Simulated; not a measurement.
Computed results, one entry a study.

```json
{"subject": "How BP (F-43m) expands on warming", "lattice_ang": [[0.0, 2.2683, 2.2683], [2.2683, 0.0, 2.2683], [2.2683, 2.2683, 0.0]], "atoms": [["B", 0.0, 0.0, 0.0], ["P", 0.25, 0.25, 0.25]], "method": "DFT r2SCAN, scalar-relativistic, plane waves, PAW", "program": "unnamed code", "settings_of_one_run": "cutoff 580 eV, 12×12×12 k-mesh, fixed occupations, highest temperature 800 K, menu sort level, 4×4×4 q-mesh", "cost": "4 runs, 33 min in all on 4 threads of Arm Neoverse V2, shared host (the runs of this entry)", "notes": "The program’s warnings: phonon interpolation lacks quadrupole term and thermal expansion settings.", "results": {"settings_of_these_figures": "r2SCAN, 580 eV, k 12×12×12, q 4×4×4", "volume_expansion_coefficient_at_298_k": "9.258 1e-6/K", "c_p_at_298_k": "14.57 J/mol-atom/K", "entropy_at_298_k": "9.724 J/mol-atom/K", "isothermal_bulk_modulus_at_298_k": "164.9 GPa", "grueneisen_parameter_at_298_k": "0.7451", "volume_at_298_k": "11.78 Å³/atom", "principal_linear_expansion_coefficients_at_298_k": "3.086, 3.086, 3.086 1e-6/K"}}
```

[Logs are printed without paths, hosts, clocks, repeated set-up lines and the standing remarks that a program may print on its own settings, such as how far it seeks lower states.]

[Hosts, paths, dates, database ids (printed as entryN), source tags and the programs' standing remarks are cut or masked in the printed files.]

[A step with changed settings may run another functional than the one named; its input shows which.]
